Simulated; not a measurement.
Records of electronic-structure calculations.

```json
{"subject": "Beyond Born charges in AgI", "lattice_ang": [[-2.2429, 2.2429, 3.1707], [2.2429, -2.2429, 3.1707], [2.2429, 2.2429, -3.1707]], "atoms": [["Ag", 0.25, 0.75, 0.5], ["I", 0.0, 1.0, 1.0]], "method": "DFT LDA, scalar-relativistic, plane waves, norm-conserving pseudopotentials", "program": "unnamed code", "settings_of_one_run": "cutoff 1170.09 eV, 8×8×8 k-mesh, fixed occupations, PAW set nc", "cost": "3 runs, 88 min in all on 4 threads of Intel Xeon at 2.50GHz (Skylake/Cascade Lake), shared host (the runs of this entry)", "results": {"largest_quadrupole_component_4x4x4_mesh": "2.18 e·Å", "largest_clamped_ion_piezoelectric_component": "0.489 C/m²"}}
```

[Launcher and loader lines and one remark on files are left out of these logs.]

[Logs are printed without paths, hosts, clocks, repeated set-up lines and the standing remarks that a program may print on its own settings, such as how far it seeks lower states.]

[Hosts, paths, dates, database ids (printed as entryN), source tags and the programs' standing remarks are cut or masked in the printed files.]
